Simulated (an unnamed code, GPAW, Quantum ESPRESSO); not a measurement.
# GaP: valence-band photoemission, part 6 of 9

What would valence photoemission of GaP look like, and what sets its shape?

unnamed code, Quantum ESPRESSO 7.5 and GPAW 26.7.0; DFT, PBEsol, plane-wave PAW, default files, scalar-relativistic (the session's first sound run).

So far, gap on the path (eV): step 2 (the base run, PBEsol) 1.47; step 3 (with spin–orbit coupling, PBEsol spin-orbit) 1.44; step 4 (with LDA) 1.44.

**8. Quantum ESPRESSO: bands**

Level of this step: DFT, PBEsol, plane waves, ultrasoft GBRV pseudopotentials, scalar-relativistic (Quantum ESPRESSO).

The bands are solved at chosen points on the fixed potential.

Contents of bands.in:

```
&control
  calculation = 'bands'
  prefix = 'pes'
  outdir = './tmp'
  pseudo_dir = './pp'
  verbosity = 'high'
/
&system
  ibrav = 0
  nat = 2
  ntyp = 2
  ecutwfc = 40.0
  ecutrho = 200.0
  occupations = 'smearing'
  nbnd = 20
  smearing = 'fd'
  degauss = 0.00147
/
&electrons
  conv_thr = 2e-09
  mixing_beta = 0.5
  electron_maxstep = 120
  diago_full_acc = .true.
/
ATOMIC_SPECIES
Ga 69.7230 ga_pbesol_v1.4.uspp.F.UPF
P 30.9738 p_pbesol_v1.5.uspp.F.UPF
CELL_PARAMETERS angstrom
 0.000000000 2.725250000 2.725250000
 2.725250000 0.000000000 2.725250000
 2.725250000 2.725250000 0.000000000
ATOMIC_POSITIONS crystal
Ga 0.000000000 0.000000000 0.000000000
P 0.750000000 0.750000000 0.750000000
K_POINTS crystal
92
 0.00000000 0.00000000 0.00000000 1
 -0.03333333 -0.03333333 0.00000000 1
 -0.06666667 -0.06666667 0.00000000 1
 -0.10000000 -0.10000000 0.00000000 1
 -0.13333333 -0.13333333 0.00000000 1
 -0.16666667 -0.16666667 0.00000000 1
 ! [... 84 more points ...]
 -0.50000000 -0.48333333 0.01666667 1
 -0.50000000 -0.50000000 0.00000000 1
```

Run with:

```console
$ OMP_NUM_THREADS=1 mpirun -n 2 pw.x -nk 2 -in bands.in > bands.out
```

The program printed:

```text
[banner, memory and clock lines left out]
Program PWSCF v.7.5 starts

          URL

     Atomic positions and unit cell read from directory:
     ./tmp/pes.save/

     Message from routine setup:
     using ibrav=0 with symmetry is DISCOURAGED, use correct ibrav instead

     G-vector sticks info

     bravais-lattice index     =            0
     lattice parameter (alat)  =       7.2832  a.u.
     unit-cell volume          =     273.1780 (a.u.)^3
     number of atoms/cell      =            2
     number of atomic types    =            2
     number of electrons       =        24.00
     number of Kohn-Sham states=           20
     kinetic-energy cutoff     =      40.0000  Ry
     charge density cutoff     =     200.0000  Ry
     Exchange-correlation= SLA  PW   PSX  PSC
                           (   1   4  10   8   0   0   0)

     celldm(1)=   7.283166  celldm(2)=   0.000000  celldm(3)=   0.000000
     celldm(4)=   0.000000  celldm(5)=   0.000000  celldm(6)=   0.000000

     crystal axes: (cart. coord. in units of alat)
               a(1) = (   0.000000   0.707107   0.707107 )
               a(2) = (   0.707107   0.000000   0.707107 )
               a(3) = (   0.707107   0.707107   0.000000 )

     reciprocal axes: (cart. coord. in units 2 pi/alat)
               b(1) = ( -0.707107  0.707107  0.707107 )
               b(2) = (  0.707107 -0.707107  0.707107 )
               b(3) = (  0.707107  0.707107 -0.707107 )

     PseudoPot. # 1 for Ga read from file:
     ./pp/ga_pbesol_v1.4.uspp.F.UPF
     Pseudo is Ultrasoft + core correction, Zval = 19.0
     Generated by new atomic code, or converted to UPF format
     Using radial grid of  871 points,  6 beta functions with:
                l(1) =   0
                l(2) =   0
                l(3) =   1
                l(4) =   1
                l(5) =   2
                l(6) =   2
     Q(r) pseudized with  8 coefficients,  rinner =    1.250   1.250   1.250
                                                       1.250   1.250

     PseudoPot. # 2 for P  read from file:
     ./pp/p_pbesol_v1.5.uspp.F.UPF
     Pseudo is Ultrasoft + core correction, Zval =  5.0
     Generated by new atomic code, or converted to UPF format
     Using radial grid of  903 points,  6 beta functions with:
                l(1) =   0
                l(2) =   0
                l(3) =   1
                l(4) =   1
                l(5) =   2
                l(6) =   2
     Q(r) pseudized with  8 coefficients,  rinner =    1.300   1.300   1.300
                                                       1.300   1.300

     atomic species   valence    mass     pseudopotential
     Ga               19.00    69.72300     Ga( 1.00)
     P                 5.00    30.97380     P ( 1.00)

     24 Sym. Ops. (no inversion) found

                                    s                        frac. trans.

      isym =  1     identity

 cryst.   s( 1) = (     1          0          0      )
                  (     0          1          0      )
                  (     0          0          1      )

 cart.    s( 1) = (  1.0000000 -0.0000000  0.0000000 )
                  ( -0.0000000  1.0000000  0.0000000 )
                  ( -0.0000000  0.0000000  1.0000000 )

      isym =  2     180 deg rotation - cart. axis [0,0,1]

 cryst.   s( 2) = (     0          1         -1      )
                  (     1          0         -1      )
                  (     0          0         -1      )

 cart.    s( 2) = ( -1.0000000  0.0000000  0.0000000 )
                  (  0.0000000 -1.0000000  0.0000000 )
                  (  0.0000000 -0.0000000  1.0000000 )

      isym =  3     180 deg rotation - cart. axis [0,1,0]

 cryst.   s( 3) = (     0         -1          1      )
                  (     0         -1          0      )
                  (     1         -1          0      )

 cart.    s( 3) = ( -1.0000000 -0.0000000 -0.0000000 )
                  (  0.0000000  1.0000000 -0.0000000 )
                  (  0.0000000  0.0000000 -1.0000000 )

      isym =  4     180 deg rotation - cart. axis [1,0,0]

 cryst.   s( 4) = (    -1          0          0      )
                  (    -1          0          1      )
                  (    -1          1          0      )

 cart.    s( 4) = (  1.0000000  0.0000000 -0.0000000 )
                  ( -0.0000000 -1.0000000 -0.0000000 )
                  ( -0.0000000 -0.0000000 -1.0000000 )

      isym =  5     120 deg rotation - cart. axis [-1,-1,-1]

 cryst.   s( 5) = (     0          0          1      )
[...]
cart.    s( 5) = (  0.0000000  1.0000000 -0.0000000 )
[...]
isym =  6     120 deg rotation - cart. axis [-1,1,1]

 cryst.   s( 6) = (     1         -1          0      )
[...]
cart.    s( 6) = ( -0.0000000 -1.0000000 -0.0000000 )
[...]
isym =  7     120 deg rotation - cart. axis [1,1,-1]

 cryst.   s( 7) = (    -1          1          0      )
[...]
cart.    s( 7) = ( -0.0000000  1.0000000  0.0000000 )
[...]
isym =  8     120 deg rotation - cart. axis [1,-1,1]

 cryst.   s( 8) = (     0          0         -1      )
[...]
cart.    s( 8) = (  0.0000000 -1.0000000  0.0000000 )
[...]
isym =  9     120 deg rotation - cart. axis [1,1,1]

 cryst.   s( 9) = (     0          1          0      )
[...]
cart.    s( 9) = ( -0.0000000  0.0000000  1.0000000 )
[...]
isym = 10     120 deg rotation - cart. axis [-1,1,-1]

 cryst.   s(10) = (    -1          0          1      )
[...]
cart.    s(10) = (  0.0000000 -0.0000000  1.0000000 )
[...]
isym = 11     120 deg rotation - cart. axis [1,-1,-1]

 cryst.   s(11) = (     1          0         -1      )
[...]
cart.    s(11) = (  0.0000000  0.0000000 -1.0000000 )
[...]
isym = 12     120 deg rotation - cart. axis [-1,-1,1]

 cryst.   s(12) = (     0         -1          0      )
[...]
cart.    s(12) = ( -0.0000000 -0.0000000 -1.0000000 )
[...]
isym = 13     inv. 180 deg rotation - cart. axis [1,1,0]

 cryst.   s(13) = (     1          0         -1      )
[...]
cart.    s(13) = (  0.0000000 -1.0000000  0.0000000 )
[...]
isym = 14     inv. 180 deg rotation - cart. axis [1,-1,0]

 cryst.   s(14) = (     0          1          0      )
[...]
cart.    s(14) = ( -0.0000000  1.0000000  0.0000000 )
[...]
isym = 15     inv.  90 deg rotation - cart. axis [0,0,-1]

[...]
Computing kpt #:    14  of    46 on this pool

     Computing kpt #:    15  of    46 on this pool

     Computing kpt #:    16  of    46 on this pool

[...]
Computing kpt #:    39  of    46 on this pool

     Computing kpt #:    40  of    46 on this pool

     Computing kpt #:    41  of    46 on this pool

     Computing kpt #:    42  of    46 on this pool

     Computing kpt #:    43  of    46 on this pool

     Computing kpt #:    44  of    46 on this pool

     Computing kpt #:    45  of    46 on this pool

     Computing kpt #:    46  of    46 on this pool

     ethr =  8.33E-12,  avg # of iterations = 59.6

     End of band structure calculation

          k = 0.0000 0.0000 0.0000 (  1211 PWs)   bands (ev):

   -86.2139 -86.2139 -86.2139  -6.8597  -6.8597  -6.8597  -6.7579  -6.7579
    -4.8893   7.6351   7.6351   7.6351   9.3753  11.4589  11.4589  11.4589
    16.2081  17.3298  17.3298  19.9205

          k = 0.0000-0.0000-0.0471 (  1195 PWs)   bands (ev):

   -86.2137 -86.2137 -86.2136  -6.8616  -6.8590  -6.8590  -6.7582  -6.7576
    -4.8696   7.4416   7.5761   7.5761   9.5622  11.3997  11.5390  11.5390
    16.3127  17.1214  17.3472  19.9604

          k = 0.0000-0.0000-0.0943 (  1199 PWs)   bands (ev):

   -86.2138 -86.2138 -86.2136  -6.8670  -6.8569  -6.8569  -6.7591  -6.7570
    -4.8110   7.0053   7.4136   7.4136   9.9703  11.2422  11.7644  11.7644
    16.5610  16.6791  17.3992  20.0801

          k =-0.0000 0.0000-0.1414 (  1195 PWs)   bands (ev):

   -86.2138 -86.2138 -86.2134  -6.8753  -6.8536  -6.8536  -6.7606  -6.7558
    -4.7142   6.4804   7.1798   7.1798  10.3995  11.0528  12.1027  12.1027
    16.0378  17.0783  17.4854  20.2793

          k =-0.0000 0.0000-0.1886 (  1179 PWs)   bands (ev):

   -86.2136 -86.2136 -86.2132  -6.8858  -6.8491  -6.8491  -6.7627  -6.7542
    -4.5803   5.9241   6.9070   6.9070  10.5405  11.0864  12.5214  12.5214
    15.5028  17.6054  17.6512  20.5575

          k = 0.0000-0.0000-0.2357 (  1171 PWs)   bands (ev):

   -86.2134 -86.2134 -86.2131  -6.8977  -6.8436  -6.8436  -6.7655  -6.7523
    -4.4106   5.3567   6.6195   6.6195  10.3310  11.3509  12.9957  12.9957
    15.1182  17.7582  18.3100  20.9135

          k =-0.0000 0.0000-0.2828 (  1170 PWs)   bands (ev):

   -86.2134 -86.2134 -86.2130  -6.9102  -6.8374  -6.8374  -6.7689  -6.7502
    -4.2070   4.7866   6.3340   6.3340  10.0737  11.4738  13.5088  13.5088
    14.9867  17.9424  19.0276  21.3441

          k =-0.0000 0.0000-0.3300 (  1174 PWs)   bands (ev):

   -86.2135 -86.2135 -86.2131  -6.9227  -6.8306  -6.8306  -6.7726  -6.7480
    -3.9715   4.2187   6.0616   6.0616   9.8280  11.3746  14.0496  14.0496
    15.1472  18.1559  19.7789  21.8420

          k = 0.0000-0.0000-0.3771 (  1174 PWs)   bands (ev):

[...]
15.5331  18.3958  20.5358  22.3866

          k = 0.0000-0.0000-0.4243 (  1166 PWs)   bands (ev):

[...]
16.0473  18.6573  21.2622  22.8954

          k = 0.0000-0.0000-0.4714 (  1174 PWs)   bands (ev):

[...]
16.6193  18.9333  21.9097  23.0031

          k =-0.0000 0.0000-0.5185 (  1174 PWs)   bands (ev):

[...]
17.2020  19.2128  22.4099  22.4987

          k =-0.0000 0.0000-0.5657 (  1162 PWs)   bands (ev):

[...]
17.7556  19.4790  21.8340  21.8340

          k =-0.0000 0.0000-0.6128 (  1170 PWs)   bands (ev):

[...]
18.2335  19.7072  21.1935  21.1935

          k = 0.0000-0.0000-0.6600 (  1162 PWs)   bands (ev):

[...]
18.5719  19.8654  20.6787  20.6787

          k = 0.0000 0.0000-0.7071 (  1162 PWs)   bands (ev):

[...]
18.6970  19.9226  20.4610  20.4610

          k = 0.0118 0.0118-0.7071 (  1162 PWs)   bands (ev):

[...]
k = 0.0236 0.0236-0.7071 (  1162 PWs)   bands (ev):

[...]
k = 0.0354 0.0354-0.7071 (  1162 PWs)   bands (ev):

[...]
k = 0.0471 0.0471-0.7071 (  1160 PWs)   bands (ev):

[...]
k = 0.0589 0.0589-0.7071 (  1164 PWs)   bands (ev):

[...]
k = 0.0707 0.0707-0.7071 (  1168 PWs)   bands (ev):

[...]
k = 0.0825 0.0825-0.7071 (  1164 PWs)   bands (ev):

[...]
k = 0.0943 0.0943-0.7071 (  1160 PWs)   bands (ev):

[...]
k = 0.1061 0.1061-0.7071 (  1160 PWs)   bands (ev):

[...]
k = 0.1179 0.1179-0.7071 (  1156 PWs)   bands (ev):

[...]
k = 0.1296 0.1296-0.7071 (  1154 PWs)   bands (ev):

[...]
k = 0.1414 0.1414-0.7071 (  1152 PWs)   bands (ev):

[...]
k = 0.1532 0.1532-0.7071 (  1152 PWs)   bands (ev):

[...]
k = 0.1650 0.1650-0.7071 (  1148 PWs)   bands (ev):

[...]
k = 0.1768 0.1768-0.7071 (  1154 PWs)   bands (ev):

[...]
k = 0.5303-0.0000-0.5303 (  1154 PWs)   bands (ev):

[...]
k = 0.4950-0.0000-0.4950 (  1150 PWs)   bands (ev):

[...]
k = 0.3889-0.0000-0.3889 (  1167 PWs)   bands (ev):

[...]
k = 0.3182-0.0000-0.3182 (  1167 PWs)   bands (ev):

[...]
k = 0.2828-0.0000-0.2828 (  1165 PWs)   bands (ev):

[...]
k = 0.2475-0.0000-0.2475 (  1167 PWs)   bands (ev):

[...]
k = 0.1414-0.0000-0.1414 (  1175 PWs)   bands (ev):

[...]
k = 0.0707-0.0000-0.0707 (  1189 PWs)   bands (ev):

[...]
k = 0.0354-0.0000-0.0354 (  1199 PWs)   bands (ev):

[...]
k = 0.0000 0.0000 0.0000 (  1211 PWs)   bands (ev):

[...]
k = 0.3300-0.0000-0.7071 (  1164 PWs)   bands (ev):

[...]
k = 0.2828-0.0000-0.7071 (  1160 PWs)   bands (ev):

[...]
k = 0.2593-0.0000-0.7071 (  1168 PWs)   bands (ev):

[...]
k = 0.2357-0.0000-0.7071 (  1166 PWs)   bands (ev):

[...]
k = 0.2121-0.0000-0.7071 (  1172 PWs)   bands (ev):

[...]
k = 0.1886-0.0000-0.7071 (  1168 PWs)   bands (ev):

[...]
k = 0.1650 0.0000-0.7071 (  1164 PWs)   bands (ev):

[...]
19.0238  19.4538  20.9690  21.0920

          k = 0.1414 0.0000-0.7071 (  1164 PWs)   bands (ev):

[...]
18.9952  19.4780  20.9103  21.0001

          k = 0.1179 0.0000-0.7071 (  1160 PWs)   bands (ev):

[...]
18.9615  19.5150  20.8475  20.8939

          k = 0.0943 0.0000-0.7071 (  1162 PWs)   bands (ev):

[...]
18.9205  19.5708  20.7776  20.7781

          k = 0.0707 0.0000-0.7071 (  1162 PWs)   bands (ev):

   -86.2133 -86.2132 -86.2129  -6.9784  -6.7963  -6.7953  -6.7905  -6.7367
    -1.8750   0.8472   4.8221   4.8354   9.3577   9.5571  17.6085  17.7568
    18.8689  19.6514  20.6619  20.6968

          k = 0.0471 0.0000-0.7071 (  1162 PWs)   bands (ev):

   -86.2133 -86.2133 -86.2129  -6.9793  -6.7958  -6.7940  -6.7917  -6.7362
    -1.8799   0.8374   4.8780   4.8841   9.2459   9.4443  17.8781  17.9806
    18.8045  19.7570  20.5593  20.6032

          k = 0.0236 0.0000-0.7071 (  1162 PWs)   bands (ev):

   -86.2133 -86.2133 -86.2129  -6.9798  -6.7953  -6.7932  -6.7926  -6.7359
    -1.8829   0.8315   4.9135   4.9150   9.1771   9.3748  18.0822  18.1195
    18.7343  19.8678  20.4872  20.5084

          k = 0.0000 0.0000-0.7071 (  1162 PWs)   bands (ev):

   -86.2133 -86.2133 -86.2129  -6.9800  -6.7950  -6.7930  -6.7930  -6.7358
    -1.8839   0.8295   4.9256   4.9256   9.1538   9.3513  18.1662  18.1662
    18.6970  19.9226  20.4610  20.4610

     XML data file, pseudopotentials, collected wavefunctions

```

This step gave:

* gap on the path: 1.468 eV
* least direct gap on the path: 1.740 eV

The electronic bands at the labelled points (eV, zero at the valence-band maximum; v1 is the highest filled band, c1 the lowest empty one):

```csv
point,v4,v3,v2,v1,c1,c2,c3,c4
Γ,-12.52,0.00,0.00,0.00,1.74,3.82,3.82,3.82
0.47 of the way,-11.61,-3.42,-1.57,-1.57,2.19,3.74,6.42,6.42
X,-9.52,-6.81,-2.71,-2.71,1.52,1.72,10.53,10.53
0.47 of the way,-9.50,-6.76,-3.22,-2.61,1.71,2.54,9.53,9.71
U,-9.55,-6.59,-3.99,-2.28,2.07,4.72,8.16,8.18
jump to K,-9.55,-6.59,-3.99,-2.28,2.07,4.72,8.16,8.18
0.47 of the way,-11.23,-4.53,-2.70,-0.77,3.24,5.05,5.09,5.77
Γ,-12.52,0.00,0.00,0.00,1.74,3.82,3.82,3.82
0.47 of the way,-11.84,-3.62,-0.61,-0.61,2.13,4.64,4.64,5.98
L,-10.43,-6.69,-1.13,-1.13,1.58,4.64,4.64,8.09
0.47 of the way,-10.07,-6.49,-3.10,-1.86,3.28,4.17,6.25,7.84
W,-9.42,-6.60,-3.62,-3.47,4.60,4.82,6.02,6.03
0.53 of the way,-9.48,-6.72,-3.16,-3.09,2.52,2.72,8.60,8.71
X,-9.52,-6.81,-2.71,-2.71,1.52,1.72,10.53,10.53
```

The electronic bands as a text plot (rows in eV, shown from -8.0 to 3.8 only):

```
    3.6 |+++++++                                      ++    +
    3.1 |   +   +       +    ++++++                  +       +
    2.6 |  + +   ++    +   ++      ++               +        ++
    2.1 |++   ++   +     ++          +++++++++     +          ++
    1.6 |       +++++++++                     +++++             +
    1.1 |
    0.6 |
    0.1 |*                          *****
   -0.4 |***                     ******* ***
   -0.9 | * **                 **  * *  *   *****
   -1.3 |  *  *              **   * *    *       ****
   -1.8 |   *  **          **    *                 * **
   -2.3 |    *   **     ***        *      *         *  *
   -2.8 |          *****        * *        *         *  *     ***
   -3.3 |     *        *      ** *                    *  *****
   -3.8 |      *        **  **              *          *****
   -4.3 |       *         **    *
   -4.8 |                      *             *
   -5.3 |        *            *               *
   -5.8 |         *          *
   -6.3 |          *      ***                  **     ***
   -6.8 |           ******                       *****   ********
   -7.3 |
   -7.8 |
         Γ           X  U|K            Γ         L        W     X
```

On this path the gap is indirect, 1.47 eV, with the valence top at Γ and the conduction bottom between Γ and X. The least direct gap is 1.74 eV.

(Part 6 of 9 ends here.)

[Logs are printed without paths, hosts, clocks, repeated set-up lines and the standing remarks that a program may print on its own settings, such as how far it seeks lower states.]

[Hosts, paths, dates, database ids (printed as entryN), source tags and the programs' standing remarks are cut or masked in the printed files.]

[Maps of the electrostatic potential energy from the unnamed code leave out the sawtooth potential of an applied field or a dipole correction, so their vacuum need not be flat; work functions include it.]

[Peak lists hold at most the 14 tallest peaks of each spectrum; further lines can be left out.]
